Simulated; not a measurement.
# Quasiparticle gap of InSe (layers cut from the bulk crystal), part 2 of 2

Aim: the quasiparticle gap of InSe (layers cut from the bulk crystal), starting from PBE.

PBE, then G0W0 on it, plane waves, PAW. Known limits of the many-body steps: not at the basis limit; coarse mesh for a sheet; no spin-orbit coupling.

So far. Step 3 (Bands along the symmetry lines): The gap is indirect, with the least direct gap 0.07 eV higher.

## (4) One-shot GW

G0W0 replaces the xc potential by the self-energy, built once from these orbitals. Only a window of levels is corrected, while the sums run over the empty bands that the input names.

This step: G0W0 on PBE, plane waves, PAW.

Contents of input.yaml:

```yaml
crystal:
  lattice:
    - [4.0283608186, 0.0, 0.0]
    - [-2.0141804093, 3.4886628045, 0.0]
    - [0.0, 0.0, 34.0]
  atoms:
    - { symbol: Se, position: [0.3333333333, 0.6666666667, 0.4208345916] }
    - { symbol: In, position: [0.6666666667, 0.3333333333, 0.4589064024] }
    - { symbol: In, position: [0.6666666667, 0.3333333333, 0.5410935976] }
    - { symbol: Se, position: [0.3333333333, 0.6666666667, 0.5791654084] }
  periodic: [true, true, false]
kpoints:
  mp_grid: { grid: [6, 6, 1] }
hamiltonian:
  xc: pbe
scf:
  occupations: { method: fixed }
  convergence: { dr2_threshold: 1.0e-10 }
gw:
  n_empty_bands: 776
  ecut_chi: 80.0
  qp_bands: [v2, c2]
  qp_kpoints: band_edges
  screening: { model: contour_deformation }
```

Command:

```bash
dft run input.yaml --threads 3 --pin off --max-ram 92160MiB --backend cuda --events-out ev --progress --plain --runs-dir out --devices 1 --max-vram 13GiB  # rebuilt from the run's record
```

Numbers of over 12 decimals in the logs are rounded to 6 here.

The log of the run:

```text
GPUs: using 1 of 1 available (devices: 1).
[...]
GPU FFT provider: cuFFT
GPU libraries: cuBLAS 13.8.2, cuFFT 12.4.0, cuSOLVER 12.3.4
Crystal: 4 atoms, lattice volume = 477.822 Å³
Basis set: ecut = 420 eV, 9353 PW (Γ)
Bands: 35, of which v1, the nominal top of the filled ones, is band 29 counted from 1 (28 counted from 0)
Symmetry: 12 space group operations
[...]
k-points: 7 of 36 (time reversal used)
[...]
GPU buffer pool allocated for 174960 grid points (all kernels)
[...]
SCF iter   1: F=—  HF=-22135.921318 eV  |F-HF|=—  |Δ(HF+E_count)|=         —  Δρ=1.03e-3  dr2=1.07e-2  ethr=1.77e-3  ⟨swp⟩=6.9  Hψ=996  notcnv=0  defer=28
[...]
SCF iter   9: F=-22135.920506 eV  HF=-22135.920506 eV  |F-HF|=2.84e-10  |Δ(HF+E_count)|=   4.95e-9  Δρ=1.13e-7  dr2=4.71e-11  ethr=1.00e-12  ⟨swp⟩=19.7  Hψ=1443  notcnv=0
SCF 1 converged in 9 iterations: F = -22135.920506 eV  dr2 = 4.71e-11
[...]
the band table was solved once the SCF had ended and its energy, with any forces and stress, was formed, with the checks that follow a solve (1296 applications of the Hamiltonian). They found nothing against the state; the energy, forces and stress were not computed again (output.eigenvalues in the input reference)
[...]
G₀W₀ screening: q 1/7
[... further progress lines ...]
SCF converged after 9 iterations
Free energy (F): -22135.920506 eV
[...]
Internal energy: -22135.920506 eV  (E = F + TS)
E sigma→0 (E₀):  -22135.920506 eV
Fermi energy:    -5.989695 eV
[...]
--- Band table (eV; the first three rows and the last of 7) ---
  k-point 0: bands = [... 25 lower, -6.4380, -6.3644, -6.3644, -6.0582, -4.3649, -3.1480, -0.9145 (-0.9145°), -0.9145 (-0.9145°), ... 2 higher]
  k-point 1: bands = [... 25 lower, -7.3828, -6.7430, -6.6352, -5.9897, -3.4505, -2.4826, -1.5786 (-1.5786°), -0.7128 (-0.7128°), ... 2 higher]
  k-point 2: bands = [... 25 lower, -7.6798, -7.2543, -7.0964, -6.3291, -3.4726, -3.3491, -1.4467, -1.1607, ... 2 higher]
  k-point 6: bands = [... 25 lower, -8.7162, -7.7044, -7.2465, -7.0576, -3.4140, -2.8801, -1.9427, -0.9336, ... 2 higher]
  ° read free of the cell's end (the report's vacuum.weakly_bound_levels)
--- G₀W₀: contour deformation, 7 samples at zero and on the imaginary axis and 2 off it, 36 q-points, 776 empty bands' worth ---
  eigenvalues of the whole cell's RPA ε∞ on this k-mesh (on a slab, of 1 + 4πα/V) = 1.2069, 2.7271, 2.7271; static W/v taken at q = 0 is 0.544760
  gw.qp_kpoints: band_edges: 6 of 7 stored k-points solved, in 1 pass; an edge of the gap read off the rows below is read off those points alone
    valence top: of the k-points left out ik 5 came nearest to being solved in a further pass, in band 29 (counted from 1, as in the quasiparticle table): it holds the edge there only if its correction is more favourable than any solved in that band by at least 0.709 eV; those differ by 0.076 eV
    conduction bottom: of the k-points left out ik 5 came nearest to being solved in a further pass, in band 30 (counted from 1, as in the quasiparticle table): it holds the edge there only if its correction is more favourable than any solved in that band by at least 0.962 eV; those differ by 0.359 eV
    ik  band        ε_KS         Σx   Σc(E_QP)       V_xc       Z   E_QP_lin       E_QP  E_QP is
     0    28     -6.3644   -17.9149     1.6353   -15.6139  0.7363    -7.0424    -7.0299  root
     0    29     -6.0582   -15.2784     1.2550   -13.2962  0.7417    -6.8000    -6.7854  root
     0    30     -4.3649    -9.9051    -2.8587   -13.2426  0.7723    -3.8819    -3.8861  root
     0    31     -3.1480    -8.1287    -3.4704   -12.1055  0.7773    -2.6366    -2.6416  root
     1    28     -6.6352   -17.7022     1.7171   -15.2952  0.7335    -7.3393    -7.3251  root
     1    29     -5.9897   -15.5535     1.2430   -13.5818  0.7435    -6.7328    -6.7185  root
     1    30     -3.4505   -10.6466    -3.1217   -14.3401  0.7610    -2.8713    -2.8787  root
     1    31     -2.4826    -7.4130    -3.6109   -11.4969  0.7685    -2.0034    -2.0096  root
     2    28     -7.0964   -17.4281     1.8784   -14.8244  0.7275    -7.8391    -7.8218  root
     2    29     -6.3291   -15.5853     1.2672   -13.5737  0.7426    -7.0892    -7.0735  root
     2    30     -3.4726    -7.1534    -3.2000   -10.7083  0.7753    -3.1150    -3.1178  root
     2    31     -3.3491   -10.1686    -3.3421   -14.0995  0.7629    -2.7522    -2.7604  root
     3    28     -7.2986   -17.3250     1.9504   -14.6366  0.7247    -8.0555    -8.0365  root
     3    29     -6.9117   -14.9345     1.3635   -12.7843  0.7394    -7.7183    -7.6984  root
     3    30     -3.6647    -9.8285    -3.2617   -13.6456  0.7684    -3.1027    -3.1094  root
     3    31     -3.6575    -7.8328    -3.0413   -11.2148  0.7715    -3.3142    -3.3167  root
     4    28     -7.3277   -17.0662     1.8973   -14.4342  0.7241    -8.0819    -8.0624  root
     4    29     -6.1154   -15.7862     1.2596   -13.7954  0.7433    -6.8611    -6.8465  root
     4    30     -2.9336   -11.0079    -3.4371   -15.0950  0.7527    -2.2723    -2.2836  root
     4    31     -2.6511    -7.5431    -3.3855   -11.3314  0.7657    -2.2442    -2.2484  root
     6    28     -7.2465   -16.8278     2.1537   -13.9260  0.7078    -8.0190    -7.9945  root
     6    29     -7.0576   -14.8603     1.2710   -12.7865  0.7465    -7.8797    -7.8604  root
     6    30     -3.4140    -6.9279    -3.0834   -10.3020  0.7731    -3.1215    -3.1234  root
     6    31     -2.8801   -10.3925    -3.5421   -14.5777  0.7587    -2.2265    -2.2370  root
```

Elapsed: 35 s, on 1 × NVIDIA H100 80GB HBM3 (shared by 6 runs) with 3 threads of AMD EPYC 7R13 (Zen 3), shared host; peak memory 2.9 GiB; 42 s of CPU time.

Numbers from this step:

```
bands summed                                 : 805
plane waves in the screening matrix          : 727
q-points in the mesh                         : 36
G0W0 gap on the mesh                         : 2.832 eV
k of the valence top                         : 0, 0.1667, 0
k of the conduction bottom                   : 0, 0, 0
starting gap on the mesh                     : 1.625 eV
Z at the valence top                         : 0.7435
Z at the conduction bottom                   : 0.7723
least direct G0W0 gap on the computed points : 2.899 eV
```

The gap on the mesh goes from 1.62 eV to 2.83 eV, a correction of +1.21 eV. Between the two edge states, bare exchange in place of the xc potential would open the gap by 5.31 eV, and correlation takes back 4.10 eV.

Limits: finite bands, cutoff and mesh; coarse mesh for a sheet; no spin-orbit coupling. v1 is the top filled band, c1 the lowest empty one. The levels before and after the correction (eV, zero at the valence-band top of each column):

```csv
,conduction bottom,valence top
Kohn-Sham,1.62,0.00
G0W0,2.83,0.00
```

```csv
,level,occupation,energy (eV)
Kohn-Sham,Γ v2,2,-0.375
Kohn-Sham,Γ v1,2,-0.069
Kohn-Sham,Γ c1,0,1.625
Kohn-Sham,Γ c2,0,2.842
Kohn-Sham,(0 0.167 0) v2,2,-0.646
Kohn-Sham,(0 0.167 0) v1,2,0.000
Kohn-Sham,(0 0.167 0) c1,0,2.539
Kohn-Sham,(0 0.167 0) c2,0,3.507
G0W0,Γ v2,2,-0.311
G0W0,Γ v1,2,-0.067
G0W0,Γ c1,0,2.832
G0W0,Γ c2,0,4.077
G0W0,(0 0.167 0) v2,2,-0.607
G0W0,(0 0.167 0) v1,2,0.000
G0W0,(0 0.167 0) c1,0,3.840
G0W0,(0 0.167 0) c2,0,4.709
```

How the two edges are built up, in eV (the quasiparticle level is the starting level plus Σx plus Σc less Vxc):

```csv
run,edge,start,Σx,Σc,Vxc,Z,QP
G0W0,valence top,-5.99,-15.55,1.24,-13.58,0.74,-6.72
G0W0,conduction bottom,-4.36,-9.91,-2.86,-13.24,0.77,-3.89
```

## (5) What spin-orbit coupling does to the gap

Spin-orbit coupling can split or shift the edges; a non-collinear run measures by how much.

This step: DFT, PBE with spin-orbit coupling, plane waves, PAW.

input.yaml, the sections that differ from step 4:

```yaml
kpoints:
  mp_grid: { grid: [6, 6, 1] }
  band_path:
    path:
      - [0, 0, 0]
      - [0.5, 0, 0]
      - [0.3333333333333, 0.3333333333333, 0]
      - [0, 0, 0]
    npoints: 10
scf:
  occupations: { method: fixed }
  n_extra_bands: 10
magnetization:
  noncollinear: true
  spin_orbit: true
output:
  eigenvalues: true
  forces: true
  stress: true
# crystal, hamiltonian: as in step 4
# gw: removed
```

The log of the run:

```text
[...]
GPUs: using 1 of 1 available (devices: 1).
[...]
non-collinear run that drives no moment, with spin-orbit: no starting moment large enough to seed its density (crystal.atoms[].spin), no starting occupations that ask for one, no magnetisation constraint and no magnetic field, so the semilocal B_xc is pinned to zero
[...]
GPU FFT provider: cuFFT
GPU libraries: cuBLAS 13.8.2, cuFFT 12.4.0, cuSOLVER 12.3.4
Crystal: 4 atoms, lattice volume = 477.822 Å³
Basis set: ecut = 420 eV, 9353 PW (Γ), exchange–correlation on 54×54×480 points (8 copies of the dense FFT grid, shifted against one another)
Bands: 68, of which v1, the nominal top of the filled ones, is band 58 counted from 1 (57 counted from 0)
Symmetry: 12 space group operations + 12 with time reversal
[...]
k-points: 7 of 36 (time reversal used)
Projection manifold: j_resolved (fully-relativistic pseudo-atomic orbitals)
[...]
GPU buffer pool allocated for 174960 grid points (all kernels)
[...]
SCF iter   1: F=—  HF=-22140.564489 eV  |F-HF|=—  |Δ(HF+E_count)|=         —  Δρ=1.49e-2  dr2=2.02e0  dr2_m=0.00e0 (ungated)  ethr=3.10e-3  |M|=0.00e0 ∫|m|=0.00e0 μB  |m|>n=0.0e0 m-floor=0.0e0 τ_xc=0.0e0  β_m=0.30  ⟨swp⟩=7.6  Hψ=2357  notcnv=0  defer=42
[...]
spin=Noncollinear: Resta preconditioning applied to the charge; magnetization (m_x, m_y, m_z) channels mix plain (no charge-response kernel on spin).
SCF iter   2: F=—  HF=-22140.138031 eV  |F-HF|=—  |Δ(HF+E_count)|=   4.26e-1  Δρ=8.71e-3  dr2=4.23e-1  dr2_m=0.00e0 (ungated)  ethr=3.10e-3  |M|=0.00e0 ∫|m|=0.00e0 μB  |m|>n=0.0e0 m-floor=0.0e0 τ_xc=0.0e0  β_m=0.39  ⟨swp⟩=2.7  Hψ=612  notcnv=0  defer=42
[...]
SCF iter   9: F=-22140.094293 eV  HF=-22140.094293 eV  |F-HF|=3.14e-9  |Δ(HF+E_count)|=   5.21e-9  Δρ=1.88e-6  dr2=1.30e-8  dr2_m=0.00e0 (ungated)  ethr=1.72e-10  |M|=0.00e0 ∫|m|=0.00e0 μB  |m|>n=0.0e0 m-floor=0.0e0 τ_xc=0.0e0  ⟨swp⟩=24.0  Hψ=3457  notcnv=0
SCF 1 converged in 9 iterations: F = -22140.094293 eV  dr2 = 1.30e-8
[...]
SCF converged after 9 iterations
Magnetization: |M| = 0.0000 μB,  M = (+0.0000, +0.0000, +0.0000) μB
Absolute magnetization: 0.0000 μB (∫|m|)
  site 0: m = (+0.0000, +0.0000, +0.0000) μB, |m| = 0.0000 μB  (R = 1.10 Å)
  site 1: m = (+0.0000, +0.0000, +0.0000) μB, |m| = 0.0000 μB  (R = 1.10 Å)
  site 2: m = (+0.0000, +0.0000, +0.0000) μB, |m| = 0.0000 μB  (R = 1.10 Å)
  site 3: m = (+0.0000, +0.0000, +0.0000) μB, |m| = 0.0000 μB  (R = 1.10 Å)
Free energy (F): -22140.094293 eV
[...]
Internal energy: -22140.094293 eV  (E = F + TS)
E sigma→0 (E₀):  -22140.094293 eV
Fermi energy:    -5.963052 eV
[...]
--- Forces (eV/Å), atoms counted from 1 ---
  atom   1  Se     0.00000000     0.00000000    -0.06981667
  atom   2  In     0.00000000    -0.00000000    -0.05500733
  atom   3  In     0.00000000    -0.00000000     0.05500733
  atom   4  Se     0.00000000     0.00000000     0.06981667
  max |Σ_I F_I| component: 1.62e-17 eV/Å
--- 2D stress c σ (N/m, compression-positive) ---
        1.077867       0.000000       0.000000
        0.000000       1.077867       0.000000
        0.000000       0.000000       0.000000
  P = ½ c Tr σ = 1.0779 N/m
--- Band table (eV; the first three rows and the last of 7) ---
  k-point 0: bands = [... 54 lower, -6.2195, -6.2195, -5.9907, -5.9907, -4.3566, -4.3566, -3.1553, -3.1553, ... 6 higher]
  k-point 1: bands = [... 54 lower, -6.6424, -6.6424, -5.9631, -5.9631, -3.4425, -3.4425, -2.4929, -2.4929, ... 6 higher]
  k-point 2: bands = [... 54 lower, -7.1093, -7.1093, -6.3110, -6.3110, -3.4750, -3.4750, -3.3385, -3.3385, ... 6 higher]
  k-point 6: bands = [... 54 lower, -7.2767, -7.2203, -7.1003, -7.0068, -3.4193, -3.3955, -2.9460, -2.8090, ... 6 higher]
  ° read free of the cell's end (the report's vacuum.weakly_bound_levels)
```

It took 11 s on 1 × NVIDIA H100 80GB HBM3 (shared by 6 runs) with 3 threads; peak memory 1.8 GiB.

Numbers from this step:

| Item | Value |
| --- | --- |
| filled bands | 58 |
| gap | 1.599 eV |
| valence top at | k = (0.067, 0.067, 0.000) |
| conduction bottom at | Γ |
| least direct gap | 1.634 eV |
| cell height | 34 Å |
| thickness between outer atoms | 5.383 Å |
| ionisation potential (top face) | 5.955 eV |
| electron affinity (top face) | 4.357 eV |

The gap stands −0.02 eV against PBE.

With spin-orbit coupling the PBE gap goes from 1.622 eV to 1.599 eV, a change of −0.023 eV, read at the same corners and edge points and on the mesh. Added to the G0W0 gap, 2.829 eV (2.832 eV on the mesh, less 0.003 eV for edges off it), it gives 2.807 eV.

## (6) Summary of results

| Quantity | Value |
| --- | --- |
| PBE gap | 1.62 eV, indirect |
| G0W0 gap on the mesh | 2.83 eV, from k = (0.000, 0.167, 0.000) to k = Γ |
| with the spin-orbit change | 2.81 eV |
| GW settings | 6×6×1 mesh, 776 empty bands, screening to 80 eV |
| known limits | not at the basis limit; coarse mesh for a sheet |

**Reading.** The correction moves the gap on the mesh from 1.62 eV to 2.83 eV (+1.21 eV): the valence edge shifts by −0.73 eV and the conduction edge by +0.48 eV on the run's own scale; in a sheet such absolute shifts are far from their band limit. Z is 0.74 and 0.77 at the edges, as usual for well-defined quasiparticles. The GW step took 35 s, about 2.9 times the 12 s of the PBE step. Bands and cutoff are finite, so the gap is not at the basis limit. The miss can reach some tenths of an eV and take either sign; the mesh is an error of its own. The mesh in the plane is coarse for a sheet; gap and any exciton binding can still move on denser ones.

[Paths, hosts, dates, memory and timing lines, banners, echoed tables and standing remarks are left out of the program output.]

[Logs are printed without paths, hosts, clocks, repeated set-up lines and the standing remarks that a program may print on its own settings, such as how far it seeks lower states.]

[Runs of the session that timed out or met a known fault of the program may be left out.]

[Cells called generated may have been cut or substituted from an entry of the Crystallography Open Database or the Materials Project.]

[Hosts, paths, dates, database ids (printed as entryN), source tags and the programs' standing remarks are cut or masked in the printed files.]
